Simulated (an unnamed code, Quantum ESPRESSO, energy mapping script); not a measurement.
# VS2: J from the energies of magnetic orders

Aim: the exchange couplings of VS2 from the energies of a few collinear orders, and the ordering temperature that they give.

Main program and level: Quantum ESPRESSO 7.5; PBE with U = 3.84 eV on V d, ortho-atomic projectors, Methfessel–Paxton occupations; plane waves, U on orthogonalised atomic orbitals unless named otherwise, collinear spin, no spin–orbit coupling.

Report form: the programs' logs are mostly left out.

**1. The structure**

Symmetry: P-3m1, No. 164, trigonal system. Conventional cell: a = 3.270 Å, b = 3.270 Å, c = 5.933 Å, α = 90.00°, β = 90.00°, γ = 120.00°. V has 6 S at 2.36 Å nearest. Nearest to S lie 3 V at 2.36 Å. Farther neighbours and most contacts between anions are not listed.

The cell comes from a database of computed structures, and need not be the one that the compound takes in experiment.

The U corrects the self-interaction that lets semilocal functionals spread d and f electrons too far. Its value here is typed, not computed. These runs use Quantum ESPRESSO. Settings are also changed on purpose: Methfessel–Paxton occupations.

**2. Parallel start in cell A (6 atoms)**

The parallel order is the zero of energy for this cell and mesh.

The potential files are GBRV's for PBE; pw.x takes the functional from them.

File pw.in:

```
&control
  calculation = 'scf'
  prefix = 'pw'
  outdir = './tmp/'
  pseudo_dir = './pseudo/'
  verbosity = 'low'
/
&system
  ibrav = 0
  nat = 6
  ntyp = 2
  ecutwfc = 45
  ecutrho = 360
  nbnd = 39
  occupations = 'smearing'
  smearing = 'mp'
  degauss = 0.00367493
  nspin = 2
  starting_magnetization(1) = 0.1538
/
&electrons
  conv_thr = 1.5e-08
  electron_maxstep = 120
  mixing_beta = 0.3
  mixing_mode = 'plain'
/
ATOMIC_SPECIES
  V 50.9415 V.upf
  S 32.0600 S.upf
CELL_PARAMETERS angstrom
  -3.26966523 0.00000000 0.00000000
  0.00000000 5.66322630 0.00000000
  1.63483261 -2.83161315 -5.93307177
ATOMIC_POSITIONS crystal
  V 0.00000000 0.00000000 0.00000000
  V 0.50000000 0.50000000 0.00000000
  S 0.11968833 0.78635500 0.23937667
  S 0.61968833 0.28635500 0.23937667
  S 0.88031167 0.21364500 0.76062333
  S 0.38031167 0.71364500 0.76062333
K_POINTS automatic
  7 4 7 0 0 0
HUBBARD {ortho-atomic}
U V-3d 3.84
```

The run is started by

```
OMP_NUM_THREADS=1 mpirun -n 4 pw.x -nk 4 -in pw.in > pw.out
```

Elapsed: 8.6 min, on 4 MPI ranks of Arm Neoverse V2, shared host; peak memory 1.3 GiB.

The run was stopped unfinished when the time set aside for it ran out, so what it printed is not taken as a result.

**3. Order 2: parallel, cell B of 9 atoms**

The parallel order again, as the reference for this cell.

File pw.in:

```
&control
  calculation = 'scf'
  prefix = 'pw'
  outdir = './tmp/'
  pseudo_dir = './pseudo/'
  verbosity = 'low'
/
&system
  ibrav = 0
  nat = 9
  ntyp = 2
  ecutwfc = 45
  ecutrho = 360
  nbnd = 57
  occupations = 'smearing'
  smearing = 'mp'
  degauss = 0.00367493
  nspin = 2
  starting_magnetization(1) = 0.1538
/
&electrons
  conv_thr = 2.2e-08
  electron_maxstep = 120
  mixing_beta = 0.3
  mixing_mode = 'plain'
/
ATOMIC_SPECIES
  V 50.9415 V.upf
  S 32.0600 S.upf
CELL_PARAMETERS angstrom
  -3.26966523 0.00000000 0.00000000
  1.63483261 -2.83161315 -5.93307177
  0.00000000 -5.66322630 5.93307177
ATOMIC_POSITIONS crystal
  V 0.33333333 0.66666667 0.66666667
  V 0.66666667 0.33333333 0.33333333
  V 0.00000000 0.00000000 0.00000000
  S 0.52423667 0.04847334 0.80909667
  S 0.85757000 0.71514000 0.47576333
  S 0.19090333 0.38180667 0.14243000
  S 0.14243000 0.28486000 0.52423667
  S 0.47576333 0.95152666 0.19090333
  S 0.80909667 0.61819333 0.85757000
K_POINTS automatic
  7 7 3 0 0 0
HUBBARD {ortho-atomic}
U V-3d 3.84
```

Elapsed: 8.6 min, on 4 MPI ranks; peak memory 1.5 GiB.

The run was stopped unfinished when the time set aside for it ran out, so what it printed is not taken as a result.

**4. Run 3 (parallel; cell C, 6 atoms)**

A new cell needs its own zero of energy.

File pw.in:

```
&control
  calculation = 'scf'
  prefix = 'pw'
  outdir = './tmp/'
  pseudo_dir = './pseudo/'
  verbosity = 'low'
/
&system
  ibrav = 0
  nat = 6
  ntyp = 2
  ecutwfc = 45
  ecutrho = 360
  nbnd = 39
  occupations = 'smearing'
  smearing = 'mp'
  degauss = 0.00367493
  nspin = 2
  starting_magnetization(1) = 0.1538
/
&electrons
  conv_thr = 1.5e-08
  electron_maxstep = 120
  mixing_beta = 0.3
  mixing_mode = 'plain'
/
ATOMIC_SPECIES
  V 50.9415 V.upf
  S 32.0600 S.upf
CELL_PARAMETERS angstrom
  3.26966523 0.00000000 0.00000000
  0.00000000 5.66322630 0.00000000
  0.00000000 0.00000000 5.93307177
ATOMIC_POSITIONS crystal
  V 0.00000000 0.00000000 0.00000000
  V 0.50000000 0.50000000 0.00000000
  S 0.50000000 0.16666667 0.76062333
  S 0.00000000 0.66666667 0.76062333
  S 0.00000000 0.33333333 0.23937667
  S 0.50000000 0.83333333 0.23937667
K_POINTS automatic
  7 4 4 0 0 0
HUBBARD {ortho-atomic}
U V-3d 3.84
```

It took 8.3 min on 4 MPI ranks; peak memory 0.94 GiB.

**5. Parallel start in cell D (6 atoms)**

pw.in: that of step 4 with these lines changed.

```diff
@@ -31,13 +31,13 @@
   3.26966523 0.00000000 0.00000000
-  0.00000000 5.66322630 0.00000000
-  0.00000000 0.00000000 5.93307177
+  -1.63483261 2.83161315 0.00000000
+  0.00000000 0.00000000 11.86614354
 ATOMIC_POSITIONS crystal
   V 0.00000000 0.00000000 0.00000000
-  V 0.50000000 0.50000000 0.00000000
-  S 0.50000000 0.16666667 0.76062333
-  S 0.00000000 0.66666667 0.76062333
-  S 0.00000000 0.33333333 0.23937667
-  S 0.50000000 0.83333333 0.23937667
+  V 0.00000000 0.00000000 0.50000000
+  S 0.66666667 0.33333333 0.38031167
+  S 0.66666667 0.33333333 0.88031167
+  S 0.33333333 0.66666667 0.11968834
+  S 0.33333333 0.66666667 0.61968833
 K_POINTS automatic
-  7 4 4 0 0 0
+  7 7 2 0 0 0
 HUBBARD {ortho-atomic}
```

It took 56 s on 4 MPI ranks; peak memory 0.79 GiB; 3.8 min of CPU time.

The run ends ferromagnetic.

**6. Compensated +− start in cell D (6 atoms)**

This order reverses 2 of the 2 neighbours at 5.93 Å, counted for an average magnetic atom.

pw.in: that of step 5 with these lines changed.

```diff
@@ -10,6 +10,6 @@
   nat = 6
-  ntyp = 2
+  ntyp = 3
   ecutwfc = 45
   ecutrho = 360
-  nbnd = 39
+  nbnd = 37
   occupations = 'smearing'
@@ -19,2 +19,3 @@
   starting_magnetization(1) = 0.1538
+  starting_magnetization(2) = -0.1538
 /
@@ -27,3 +28,4 @@
 ATOMIC_SPECIES
-  V 50.9415 V.upf
+  V1 50.9415 V.upf
+  V2 50.9415 V.upf
   S 32.0600 S.upf
@@ -34,4 +36,4 @@
 ATOMIC_POSITIONS crystal
-  V 0.00000000 0.00000000 0.00000000
-  V 0.00000000 0.00000000 0.50000000
+  V1 0.00000000 0.00000000 0.00000000
+  V2 0.00000000 0.00000000 0.50000000
   S 0.66666667 0.33333333 0.38031167
@@ -43,2 +45,3 @@
 HUBBARD {ortho-atomic}
-U V-3d 3.84
+U V1-3d 3.84
+U V2-3d 3.84
```

It took 65 s on 4 MPI ranks; peak memory 0.82 GiB; 4.3 min of CPU time.

The run ends antiferromagnetic, 3.07 meV a magnetic atom above the parallel order of its cell.

**7. Mapping onto a Heisenberg model**

Each energy difference is a sum of couplings weighted by the pairs that the order reverses. A few near shells are fitted to the differences by least squares. Energies are those extrapolated to zero occupation width, not the free energies F.

The orders side by side; each is measured from the parallel order in the same cell and on the same mesh:

```
                   order  atoms  energy (meV a magnetic atom)  moments (μB)  moments kept as typed  opposed neighbours at 5.93 Å
      parallel in cell D      6                          0.00          1.42                    yes                             0
compensated +− in cell D      6                          3.07          1.42                    yes                             2
```

Couplings from the energies, with E = −Σ J e·e over ordered pairs:

```
pair  distance (Å)  neighbours  J (meV)
 V–V          5.93           2    0.768
```

These orders cannot tell some unfitted shells from fitted ones: the value at 5.93 Å holds J(5.93) + 6 J(6.77) + 6 J(8.20) + 6 J(8.83); other unfitted shells add to the values wholly or in part. No temperature is drawn.

Limits of this fit: the pairs at 3.27 and 5.66 Å are left out of the fit, though near enough to matter; one energy difference fixes this value, which holds the part of every shell that the order reverses; 3 of the orders did not finish or lost their signs.

**8. Beside the first set of runs**

The first set of orders, under PBE+U (3.2 eV), QE, GBRV, took 81 min of CPU time summed over its finished orders (seed run apart), these 8.1 min.

The two sets resolve different shells, so couplings and temperatures are not set side by side. The lowest order is parallel here and compensated +− in cell A in the first set.

**9. Outcome**

```yaml
lowest_order_tried: parallel
largest_fitted_value_a_combination_of_shells_v_v_at_5p93_a: 0.768 meV
```

**Reading.** Of the orders tried, VS2 prefers parallel moments under PBE+U (3.84 eV), QE, GBRV. Orders that were not tried, spirals among them, may lie lower. The largest fitted value is 0.77 meV, at 5.93 Å. It is a combination of shells that these orders cannot split, so neither its size nor its sign can be laid on that pair alone. The orders also reverse pairs at 6.77, 8.20 and 8.83 Å, which are not fitted, so the fitted values hold their part too. No fitted order reverses the pairs at 8.65, 9.81 and 11.33 Å, so their coupling is unknown and is set to zero in the model. 1 energy difference fixes 1 coupling with none to spare, so the fit tests nothing. In the fitted orders moments change by up to 0.32 % against the parallel run of the same cell, so their size stays put. The pairs at 3.27, 5.66 and 6.54 Å are nearer than the strongest fitted shell or at most 15 % farther, and these orders do not fix their coupling, so no ordering temperature is given. Every order is gapless on its mesh at this level. In a metal exchange reaches farther, and a short model of fixed moments is less apt; where the compound is in fact an insulator, these couplings come from a wrongly metallic state. With a near shell that the orders cannot separate, no temperature is given.

1 further run of the session is left out of this account and of its counts and ranges: runs hit by known faults of a program or its files, repeats, responses too ill-conditioned to give a U, cells squeezed past sense, harmless faults, or fits whose shells could not be counted again from the structure.

[Logs and program files are shortened in this print: banners, set-up blocks, solver, clock and traceback lines can be left out without a mark of their own.]

[Logs are printed without paths, hosts, clocks, repeated set-up lines and the standing remarks that a program may print on its own settings, such as how far it seeks lower states.]

[Hosts, paths, dates, database ids (printed as entryN), source tags and the programs' standing remarks are cut or masked in the printed files.]

[Where a cell is said to come from a database of computed structures, the database is the Materials Project.]
